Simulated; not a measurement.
## ThCl4 (I4_1/amd): V_Cl, q = 0

One charge state (0) of a vacancy in ThCl4 (I4_1/amd), run in a cell of 80 host atoms with 1 Cl taken out.

Main program and level: unnamed code; plane-wave PAW DFT, PBEsol; relaxation and single points of a defect supercell.

## Step 1: Starting point

The cell holds 79 atoms: 16 Th and 63 Cl. Cell: a = 14.105 Å, b = 14.105 Å, c = 14.105 Å, α = 106.4°, β = 106.4°, γ = 115.8°. It derives from ThCl4 (space group I4_1/amd). Nearest the centre at fractional (0.621, 0.463, 0.657): Th71 at 2.71 Å, Th70 at 2.89 Å, Cl58 at 3.13 Å, Cl75 at 3.16 Å, Cl54 at 3.46 Å, Cl57 at 3.46 Å, Cl10 at 3.61 Å, Cl14 at 3.61 Å.

Coordinates:

```xyz
79
Lattice="-8.4479 8.4479 7.4973 8.4479 -8.4479 7.4973 8.4479 8.4479 -7.4973" Properties=species:S:1:pos:R:3 pbc="T T T"
Th    0.0000    4.2239    1.8743
Th    0.0000    0.0000    0.0000
Cl    4.2239   -1.5671    3.2005
Cl    1.5671    0.0000    5.0748
Cl    2.6568    0.0000    0.5482
Cl    0.0000    1.5671    2.4225
Cl    4.2239    2.6568   -1.3261
Cl    5.7911    0.0000    0.5482
Cl    4.2239    1.5671    3.2005
Cl    2.6568    4.2239    1.3261
Th    4.2239    8.4479   -1.8743
Th    4.2239    4.2239   -3.7487
Cl    8.4479    2.6568   -0.5482
Cl    5.7911    4.2239    1.3261
Cl    6.8807    4.2239   -3.2005
Cl    4.2239    5.7911   -1.3261
Cl    8.4479    6.8807   -5.0748
Cl   10.0150    4.2239   -3.2005
Cl    8.4479    5.7911   -0.5482
Cl    6.8807    8.4479   -2.4225
Th    4.2239    0.0000    5.6230
Th    4.2239   -4.2239    3.7487
Cl    8.4479   -5.7911    6.9491
Cl    5.7911   -4.2239    8.8235
Cl    6.8807   -4.2239    4.2969
Cl    4.2239   -2.6568    6.1712
Cl    8.4479   -1.5671    2.4225
Cl   10.0150   -4.2239    4.2969
Cl    8.4479   -2.6568    6.9491
Cl    6.8807    0.0000    5.0748
Th    8.4479    4.2239    1.8743
Th    8.4479    0.0000    0.0000
Cl   12.6718   -1.5671    3.2005
Cl   10.0150    0.0000    5.0748
Cl   11.1046    0.0000    0.5482
Cl    8.4479    1.5671    2.4225
Cl   12.6718    2.6568   -1.3261
Cl   14.2389    0.0000    0.5482
Cl   12.6718    1.5671    3.2005
Cl   11.1046    4.2239    1.3261
Th   -4.2239    8.4479    5.6230
Th   -4.2239    4.2239    3.7487
Cl    0.0000    2.6568    6.9491
Cl   -2.6568    4.2239    8.8235
Cl   -1.5671    4.2239    4.2969
Cl   -4.2239    5.7911    6.1712
Cl    0.0000    6.8807    2.4225
Cl    1.5671    4.2239    4.2969
Cl    0.0000    5.7911    6.9491
Cl   -1.5671    8.4479    5.0748
Th    0.0000   12.6718    1.8743
Th    0.0000    8.4479    0.0000
Cl    1.5671    8.4479    5.0748
Cl    2.6568    8.4479    0.5482
Cl    0.0000   10.0150    2.4225
Cl    4.2239   11.1046   -1.3261
Cl    5.7911    8.4479    0.5482
Cl    4.2239   10.0150    3.2005
Cl    2.6568   12.6718    1.3261
Th    0.0000    4.2239    9.3717
Th    0.0000    0.0000    7.4973
Cl    4.2239   -1.5671   10.6978
Cl    1.5671    0.0000   12.5721
Cl    2.6568    0.0000    8.0455
Cl    0.0000    1.5671    9.9199
Cl    4.2239    2.6568    6.1712
Cl    5.7911    0.0000    8.0455
Cl    4.2239    1.5671   10.6978
Cl    2.6568    4.2239    8.8235
Th    4.2239    8.4479    5.6230
Th    4.2239    4.2239    3.7487
Cl    8.4479    2.6568    6.9491
Cl    5.7911    4.2239    8.8235
Cl    6.8807    4.2239    4.2969
Cl    4.2239    5.7911    6.1712
Cl    8.4479    6.8807    2.4225
Cl   10.0150    4.2239    4.2969
Cl    8.4479    5.7911    6.9491
Cl    6.8807    8.4479    5.0748
```

Screening for the image-charge correction: ε∞ = (4.05, 4.05, 3.65), ε0 = (11.69, 11.69, 6.61), from a response run on this crystal (DFPT, PBEsol) at that run's own cell.

The cell's shortest repeat is 14.1 Å.

The run is spin-polarised, with the moment locked to 1 μB.

## Step 2: Relaxation, PBEsol

Random displacements of about 0.05 Å break the site symmetry at the start, so that the relaxation can reach a distorted minimum if there is one. Forces are taken at the zone centre alone. The electron count is odd, so at least one spin is unpaired; this run locks the moment at 1 μB.

q0_M1.relax/input.yaml

```yaml
crystal:
  lattice:
    - [-4.22392626, 4.22392626, 3.74866518]
    - [4.22392626, -4.22392626, 3.74866518]
    - [4.22392626, 4.22392626, -3.74866518]
  atoms:
    - { symbol: Th, position: [0.75, 0.25, 0.5] }
    - { symbol: Th, position: [0.0, 0.0, 0.0] }
    - { symbol: Cl, position: [0.241373, 0.92688, 0.314493] }
    - { symbol: Cl, position: [0.67688, 0.862387, 0.185507] }
    - { symbol: Cl, position: [0.07312, 0.387613, 0.314493] }
    - { symbol: Cl, position: [0.508627, 0.32312, 0.185507] }
    - { symbol: Cl, position: [0.137613, 0.32312, 0.814493] }
    - { symbol: Cl, position: [0.07312, 0.758627, 0.685507] }
    - { symbol: Cl, position: [0.612387, 0.92688, 0.685507] }
    - { symbol: Cl, position: [0.67688, 0.491373, 0.814493] }
  supercell: [2, 2, 2]
  defects: [{ vacancy: 52 }]
basis:
  ecutwfc: 420
  xc_grid: 2
hamiltonian:
  xc: pbesol
  pseudopotentials: { kind: paw, paw: { folder: soft_1 }, xc_functional: pbe }
kpoints:
  mp_grid: { grid: [1, 1, 1] }
magnetization:
  spin_polarized: true
  initial_magnetization: 1
  spin_locking: { lock_magnetization: hard }
scf:
  occupations: { method: fixed }
  max_iter: 80
output:
  forces: true
  charged_corrections:
    epsilon: [4.05, 4.05, 3.65]
    static_epsilon: [11.69, 11.69, 6.61]
    defect_position: [0.620686, 0.46344, 0.657247]
relax:
  f_tol: 0.02
  max_steps: 60
  random_displacement: { amplitude: 0.05, seed: 6108 }
checkpoint:
  write: "../q0_M1.relax.run"
  compress: false
  write_wavefunctions: true
  write_every: 100000
```

Run with:

```bash
dft run input.yaml --threads 4 --pin off --max-ram 17899MiB --backend cpu --events-out ev --progress --plain --runs-dir out
```

Numbers of over 12 decimals in the logs are rounded to 6 here.

Log:

```text
[... repeated set-up lines and file paths are left out, and long positions are rounded to six places ...]
Engine: dft, aarch64-unknown-linux-gnu
Pseudopotentials: kind: paw
Pseudopotential: Th, paw, valence charge 12, recommended cutoff 420 eV (normal), soft_1/Th.paw
Pseudopotential: Cl, paw, valence charge 7, recommended cutoff 420 eV (normal), soft_1/Cl.paw
Functional definition: PBEsol
  exchange = pbesol_x
  correlation = pbesol_c
Crystal: 79 atoms, lattice volume = 2140.224 Å³
Basis set: ecut = 420 eV, 41909 PW (Γ), exchange–correlation on 192×192×192 points (8 copies of the dense FFT grid, shifted against one another)
Bands: 396, of which v1, the nominal top of the filled ones, is band 317 counted from 1 (316 counted from 0)
Symmetry: 1 space group operations
k-points: 1
Non-local potential: Th, projectors of the file, l = 0: 3, l = 1: 2, l = 2: 2, l = 3: 3
Non-local potential: Cl, projectors of the file, l = 0: 2, l = 1: 2, l = 2: 1
PAW form: soft (Blöchl's): semilocal exchange-correlation on the pseudo side does not see the compensation charge
PAW frozen core: Th, regenerated for the run's functional, and the local potential with it (the file was generated under x = pbe(κ = 0.804, μ = 0.219515), c = pbe(β = 0.066725))
PAW frozen core: Cl, regenerated for the run's functional, and the local potential with it (the file was generated under x = pbe(κ = 0.804, μ = 0.219515), c = pbe(β = 0.066725))
PAW one-centre angular grid: Th, 590 points (default); XC on 64 Gauss nodes
PAW one-centre angular grid: Cl, 110 points (default); XC on 64 Gauss nodes
Initial density: superposition of atomic densities (chi_scale 0.1, normalization cell, long waves kept (reshape's long-wave potential 0.12 eV rms))
Starting moments: Σ|m| = 1 μB on 79 of 79 sites
Initial wavefunctions: pseudopotential atomic-orbital guess
Functional: x = pbesol(κ = 0.804, μ = 0.123457), c = pbesol(β = 0.046)
SCF iter   1: F=—  HF=-276041.046550 eV  |F-HF|=—  |Δ(HF+E_count)|=         —  Δρ=4.11e-2 (↑4.11e-2 ↓3.84e-2)  dr2=4.34e2  dr2_m=4.03e-1  M=1.000 μB ∫|m|=1.100 μB  β_m=0.30  ethr=3.10e-3  ⟨swp⟩=4.0  Hψ=2528  notcnv=0  defer=144
preconditioner: auto → Resta (q_TF=auto, 2.227 Å⁻¹)  ε∞=6.9  [insulator: Δε(μ)=0.020 eV  Ē_g=8.049 eV  n_scr=364 (ndim 8)  ℏωp=19.6 eV  f_vac=0.017  ε∞_Penn≈6.9]
spin=Collinear: Resta preconditioning applied to the charge; magnetization (m = ρ↑ − ρ↓) channel mixes plain (no charge-response kernel on spin).
SCF iter   2: F=—  HF=-275992.326931 eV  |F-HF|=—  |Δ(HF+E_count)|=    4.87e1  Δρ=1.15e-2 (↑1.15e-2 ↓1.08e-2)  dr2=3.01e1  dr2_m=6.67e-2  M=1.000 μB ∫|m|=1.035 μB  β_m=0.32  ethr=3.10e-3  ⟨swp⟩=7.5  Hψ=2374  notcnv=0  defer=63
SCF iter   3: F=—  HF=-275988.076987 eV  |F-HF|=—  |Δ(HF+E_count)|=    4.25e0  Δρ=7.30e-3 (↑7.30e-3 ↓6.75e-3)  dr2=9.95e0  dr2_m=4.57e-2  M=1.000 μB ∫|m|=1.259 μB  β_m=0.50  ethr=3.10e-3  ⟨swp⟩=6.0  Hψ=1414  notcnv=0  defer=96
SCF iter   4: F=—  HF=-275986.010853 eV  |F-HF|=—  |Δ(HF+E_count)|=    2.07e0  Δρ=3.49e-3 (↑3.49e-3 ↓2.54e-3)  dr2=1.56e0  dr2_m=2.43e-2  M=1.000 μB ∫|m|=1.188 μB  β_m=0.51  ethr=1.57e-3  ⟨swp⟩=3.5  Hψ=1807  notcnv=0  defer=134
SCF iter   5: F=—  HF=-275985.789538 eV  |F-HF|=—  |Δ(HF+E_count)|=   2.21e-1  Δρ=1.56e-3 (↑1.56e-3 ↓1.22e-3)  dr2=2.19e-1  dr2_m=3.78e-3  M=1.000 μB ∫|m|=1.075 μB  β_m=0.75  ethr=2.46e-4  ⟨swp⟩=5.0  Hψ=1461  notcnv=0  defer=152
SCF iter   6: F=—  HF=-275985.848094 eV  |F-HF|=—  |Δ(HF+E_count)|=   5.86e-2  Δρ=6.27e-4 (↑6.27e-4 ↓3.19e-4)  dr2=3.68e-2  dr2_m=1.40e-3  M=1.000 μB ∫|m|=1.082 μB  β_m=0.88  ethr=3.46e-5  ⟨swp⟩=6.0  Hψ=1563  notcnv=0  defer=155
SCF iter   7: F=—  HF=-275985.867611 eV  |F-HF|=—  |Δ(HF+E_count)|=   1.95e-2  Δρ=2.01e-4 (↑2.01e-4 ↓1.61e-4)  dr2=6.51e-3  dr2_m=6.15e-5  M=1.000 μB ∫|m|=1.071 μB  β_m=0.88  ethr=5.81e-6  ⟨swp⟩=6.0  Hψ=1352  notcnv=0  defer=155
SCF iter   8: F=—  HF=-275985.869178 eV  |F-HF|=—  |Δ(HF+E_count)|=   1.57e-3  Δρ=8.56e-5 (↑8.56e-5 ↓7.89e-5)  dr2=1.11e-3  dr2_m=1.33e-5  M=1.000 μB ∫|m|=1.072 μB  β_m=0.92  ethr=1.03e-6  ⟨swp⟩=3.0  Hψ=1463  notcnv=0  defer=155
SCF iter   9: F=—  HF=-275985.869470 eV  |F-HF|=—  |Δ(HF+E_count)|=   2.93e-4  Δρ=3.90e-5 (↑3.90e-5 ↓3.27e-5)  dr2=2.48e-4  dr2_m=3.70e-6  M=1.000 μB ∫|m|=1.071 μB  β_m=0.96  ethr=1.75e-7  ⟨swp⟩=3.0  Hψ=1318  notcnv=0  defer=155
SCF iter  10: F=—  HF=-275985.869473 eV  |F-HF|=—  |Δ(HF+E_count)|=   3.11e-6  Δρ=2.13e-5 (↑2.13e-5 ↓1.12e-5)  dr2=3.73e-5  dr2_m=1.86e-6  M=1.000 μB ∫|m|=1.071 μB  β_m=0.87  ethr=3.91e-8  ⟨swp⟩=3.5  Hψ=1322  notcnv=0  defer=155
SCF iter  11: F=-275985.869467 eV  HF=-275985.869468 eV  |F-HF|=9.12e-7  |Δ(HF+E_count)|=   5.22e-6  Δρ=3.25e-6 (↑3.25e-6 ↓3.21e-6)  dr2=2.79e-6  dr2_m=2.09e-8  M=1.000 μB ∫|m|=1.071 μB  ethr=1.58e-9  ⟨swp⟩=6.0  Hψ=2438  notcnv=0
SCF 1 converged in 11 iterations: F = -275985.869467 eV  dr2 = 2.79e-6
  greatest PAW one-centre occupation: 0.980 electrons in one spin orbital (limit 2), on the Th atom at site 51 (counted from 0), in its partial waves of l = 0
relax step   1: F+E_penalty+E_count = -275985.86946718 eV  Δ(F+E_penalty+E_count) = +0.000e0 eV  max|allowed force component| = 9.230e-1 eV/Å  Δτ_max = 0.0000 Å  (11 SCF iters, dr2 threshold 1.00e-5 eV, accepted)
[... the SCF cycles and remarks between the steps are left out from here to the last step ...]
relax step   2: F+E_penalty+E_count = -275986.25844985 eV  Δ(F+E_penalty+E_count) = -3.890e-1 eV  max|allowed force component| = 8.163e-1 eV/Å  Δτ_max = 0.1942 Å  (8 SCF iters, dr2 threshold 5.32e-5 eV, accepted)
relax step   3: F+E_penalty+E_count = -275986.57036563 eV  Δ(F+E_penalty+E_count) = -3.119e-1 eV  max|allowed force component| = 3.542e-1 eV/Å  Δτ_max = 0.2000 Å  (9 SCF iters, dr2 threshold 4.16e-5 eV, accepted)
relax step   4: F+E_penalty+E_count = -275986.59242784 eV  Δ(F+E_penalty+E_count) = -2.206e-2 eV  max|allowed force component| = 7.252e-2 eV/Å  Δτ_max = 0.0646 Å  (8 SCF iters, dr2 threshold 2.36e-5 eV, accepted)
SCF iter   1: F=—  HF=-275986.595107 eV  |F-HF|=—  |Δ(HF+E_count)|=         —  Δρ=2.21e-4 (↑2.21e-4 ↓1.88e-4)  dr2=4.12e-3  dr2_m=6.68e-5  M=1.000 μB ∫|m|=1.102 μB  β_m=0.30  ethr=1.05e-5  ⟨swp⟩=7.0  Hψ=1719  notcnv=0  defer=155
SCF iter   2: F=—  HF=-275986.594730 eV  |F-HF|=—  |Δ(HF+E_count)|=   3.77e-4  Δρ=1.47e-4 (↑1.47e-4 ↓1.33e-4)  dr2=1.69e-3  dr2_m=1.86e-5  M=1.000 μB ∫|m|=1.102 μB  β_m=0.53  ethr=6.50e-7  ⟨swp⟩=2.0  Hψ=848  notcnv=0  defer=155
SCF iter   3: F=—  HF=-275986.594521 eV  |F-HF|=—  |Δ(HF+E_count)|=   2.09e-4  Δρ=1.05e-4 (↑1.05e-4 ↓4.11e-5)  dr2=9.45e-4  dr2_m=4.28e-5  M=1.000 μB ∫|m|=1.102 μB  β_m=0.46  ethr=2.66e-7  ⟨swp⟩=3.0  Hψ=1323  notcnv=0  defer=149
SCF iter   4: F=—  HF=-275986.594460 eV  |F-HF|=—  |Δ(HF+E_count)|=   6.08e-5  Δρ=2.31e-5 (↑2.31e-5 ↓2.20e-5)  dr2=5.41e-5  dr2_m=3.38e-7  M=1.000 μB ∫|m|=1.103 μB  β_m=0.73  ethr=1.49e-7  ⟨swp⟩=3.0  Hψ=1207  notcnv=0  defer=148
SCF iter   5: F=—  HF=-275986.594227 eV  |F-HF|=—  |Δ(HF+E_count)|=   2.33e-4  Δρ=1.64e-5 (↑1.64e-5 ↓6.74e-6)  dr2=2.37e-5  dr2_m=8.79e-7  M=1.000 μB ∫|m|=1.103 μB  β_m=0.64  ethr=8.54e-9  ⟨swp⟩=3.5  Hψ=1345  notcnv=0  defer=136
SCF iter   6: F=—  HF=-275986.594225 eV  |F-HF|=—  |Δ(HF+E_count)|=   1.85e-6  Δρ=4.88e-6 (↑4.88e-6 ↓3.91e-6)  dr2=2.07e-6  dr2_m=5.06e-8  M=1.000 μB ∫|m|=1.103 μB  β_m=0.72  ethr=3.74e-9  ⟨swp⟩=3.5  Hψ=1336  notcnv=0  defer=135
SCF iter   7: F=—  HF=-275986.594225 eV  |F-HF|=—  |Δ(HF+E_count)|=   1.32e-7  Δρ=2.66e-6 (↑2.66e-6 ↓1.49e-6)  dr2=6.29e-7  dr2_m=2.35e-8  M=1.000 μB ∫|m|=1.103 μB  β_m=0.82  ethr=3.27e-10  ⟨swp⟩=3.5  Hψ=1326  notcnv=0  defer=135
SCF iter   8: F=—  HF=-275986.594225 eV  |F-HF|=—  |Δ(HF+E_count)|=   2.42e-7  Δρ=1.47e-6 (↑1.47e-6 ↓7.21e-7)  dr2=2.15e-7  dr2_m=6.47e-9  M=1.000 μB ∫|m|=1.103 μB  β_m=0.72  ethr=9.94e-11  ⟨swp⟩=3.5  Hψ=1326  notcnv=0  defer=136
SCF iter   9: F=-275986.594225 eV  HF=-275986.594225 eV  |F-HF|=1.25e-8  |Δ(HF+E_count)|=   4.31e-9  Δρ=4.42e-7 (↑4.42e-7 ↓3.25e-7)  dr2=1.90e-8  dr2_m=4.74e-10  M=1.000 μB ∫|m|=1.103 μB  ethr=1.58e-11  ⟨swp⟩=7.0  Hψ=2410  notcnv=0
SCF 5 converged in 9 iterations: F = -275986.594225 eV  dr2 = 1.90e-8
relax step   5: F+E_penalty+E_count = -275986.59422541 eV  Δ(F+E_penalty+E_count) = -1.798e-3 eV  max|allowed force component| = 1.969e-2 eV/Å  Δτ_max = 0.0215 Å  (9 SCF iters, accepted)
NSCF: frozen V_eff on 1 k-points
the band table was solved once a step of the walk had ended and its energy, with any forces and stress, was formed, with the checks that follow a solve (3642 applications of the Hamiltonian). They found nothing against the state; [...]
SCF converged after 9 iterations
Stability checked in part: among states of this total moment the steps that led to this state did not find it unstable. No probe was made; neither looks for a lower state of another moment (fixed_total_moment; see scf.lower_state_search)
Magnetization: 1.0000 μB (317.0000 up, 316.0000 down)
Absolute magnetization: 1.0995 μB (∫|ρ↑−ρ↓|, with the PAW one-centre terms)
Spin contamination: 0.0012 ħ² per cell (⟨S²⟩ above its minimum at these occupations)
Per-site moments (μB) at R_I (Å): [(0.017476, 1.116406), (0.029896, 1.117029), (6.813142438159798e-5, 1.115526), [... 76 left out ...]
Free energy (F): -275986.594225 eV
Harris-Foulkes:  -275986.594225 eV  (|F-HF|=1.25e-8)
Internal energy: -275986.594225 eV  (E = F + TS)
E sigma→0 (E₀):  -275986.594225 eV
Fermi energy:    7.723321 (↑ 7.723321, ↓ 4.052682) eV
--- Per-component energies (eV) ---
  E_band       = -2520.106205
  E_kinetic    = 13169.619574
  E_local      = -24857.456726  (includes V_loc(G=0)·N_el)
  E_nonlocal   = 4414.579591
  E_hartree    = 7950.103691
  E_xc         = -16193.023513
  E_vxc        = -10162.695389  (∫ρ·V_xc dr)
  E_paw        = -227193.830309  (= ΣΔE_a)
  E_vpaw       = -984.365669  (= ΣTr[D̂ρ^β])
  E_aug_tail   = 0.006945  (compensation charges beyond the density's cutoff)
  E_ewald      = -33283.728415
  E_core_change = 7.134937  (= ΣΔE_core)
  E_smearing   = -0.000000  (= −TS)
  E_closure    = 0.000000  (closes the sum)
  Σ components = -275986.594225   (vs F -275986.594225, Δ=0.00e0)
--- Forces (eV/Å), atoms counted from 1 ---
  atom   1  Th     0.00104301    -0.00246138    -0.00299780
  atom   2  Th     0.01600809     0.00397015     0.00421109
  [... 7 atoms left out ...]
  atom  10  Cl    -0.00234509     0.00183070     0.00075977
  [... 3 atoms left out ...]
  atom  14  Cl     0.00232562     0.00351078     0.00112999
  [... 38 atoms left out ...]
  atom  53  Cl     0.00321091    -0.00285587    -0.00152509
  atom  54  Cl     0.00074455    -0.00122386     0.00030072
  [... 2 atoms left out ...]
  atom  57  Cl    -0.00206177    -0.00124132     0.00085651
  atom  58  Cl     0.00038881    -0.00223270    -0.00110200
  [... 11 atoms left out ...]
  atom  70  Th     0.00145113     0.00671399     0.00044133
  atom  71  Th     0.00017101    -0.01969283    -0.01551544
  [... 3 atoms left out ...]
  atom  75  Cl    -0.00033402    -0.00001043     0.00209365
  [... 3 atoms left out ...]
  atom  79  Cl    -0.00391369    -0.00279894    -0.00107830
  max |Σ_I F_I| component: 1.75e-5 eV/Å
--- Band table (eV) ---
  k-point 0 ↑: bands = ["-33.9559", "-33.9389", "-33.9378", "-33.9374", [... 388 left out ...] "8.3349", "8.3368", "8.3442", "8.3494"]
  k-point 0 ↓: bands = ["-33.9549", "-33.9370", "-33.9349", "-33.9331", [... 388 left out ...] "8.3508", "8.3586", "8.3609", "8.3626"]
--- Relaxed structure (5 steps of the walk, 5 accepted, 0 SCFs on fresh bases) ---
  F+E_penalty+E_count = -275986.59422541 eV   max|allowed force component| = 1.969e-2 eV/Å
  atoms:
    - { symbol: Th, position: [0.374736, 0.124073, 0.249631] }
    - { symbol: Th, position: [-5.5304081242830515e-5, 0.000939, 0.000771] }
    [... 7 atoms left out ...]
    - { symbol: Cl, position: [0.341869, 0.241572, 0.414260] }
    [... 3 atoms left out ...]
    - { symbol: Cl, position: [0.345653, 0.428176, 0.603662] }
    [... 38 atoms left out ...]
    - { symbol: Cl, position: [0.840310, 0.435571, 0.593639] }
    - { symbol: Cl, position: [0.533333, 0.196701, 0.651571] }
    [... 2 atoms left out ...]
    - { symbol: Cl, position: [0.532605, 0.381875, 0.836315] }
    - { symbol: Cl, position: [0.805531, 0.469659, 0.836152] }
    [... 11 atoms left out ...]
    - { symbol: Th, position: [0.894950, 0.636416, 0.758903] }
    - { symbol: Th, position: [0.486554, 0.491642, 0.495001] }
    [... 3 atoms left out ...]
    - { symbol: Cl, position: [0.736109, 0.638197, 0.599618] }
    [... 3 atoms left out ...]
    - { symbol: Cl, position: [0.839960, 0.746873, 0.904756] }
```

The job ended after 3.2 min (4 threads of Arm Neoverse V2, shared host; peak memory 4.6 GiB; 13 min of CPU time).

The steps of the relaxation:

```tsv
step	energy less that of the first step (eV)	largest force component (eV/Å)
1	0.0000	0.9230
2	-0.3890	0.8163
3	-0.7009	0.3542
4	-0.7230	0.0725
5	-0.7248	0.0197
```

The atoms that moved most (Å, from the sites as typed, ahead of the random displacement, the mean shift of all atoms taken out):

```tsv
atom	dx	dy	dz	length
Cl75	0.012	0.100	-0.359	0.373
Th70	0.001	0.146	0.173	0.226
Cl14	0.003	0.177	-0.046	0.183
Cl58	0.000	-0.116	0.096	0.150
Th71	-0.002	-0.087	-0.122	0.149
Cl37	0.006	0.123	0.058	0.136
Cl10	-0.007	0.121	-0.053	0.133
Cl57	-0.002	-0.111	0.042	0.119
```

The largest force component ends at 0.0197 eV/Å, within the tolerance of 0.02 eV/Å. The energy fell by 0.72 eV, counted from the randomly displaced start.

Neighbours of the ideal centre at the end:

```tsv
atom	distance (Å)
Th71	2.774
Cl75	2.789
Cl58	3.022
Th70	3.107
Cl57	3.379
Cl54	3.380
Cl14	3.510
Cl10	3.553
Cl53	3.604
Cl79	3.604
```

[end of part 1 of 2]

[Logs are printed without paths, hosts, clocks, repeated set-up lines and the standing remarks that a program may print on its own settings, such as how far it seeks lower states.]

[Hosts, paths, dates, database ids (printed as entryN), source tags and the programs' standing remarks are cut or masked in the printed files.]

[A defect's name tells the site on which it was built; relaxed atoms can leave that site.]

[For some hosts the program warned that the k-mesh of the response run may be too coarse for force constants and the static dielectric constant; such warnings are not shown here.]
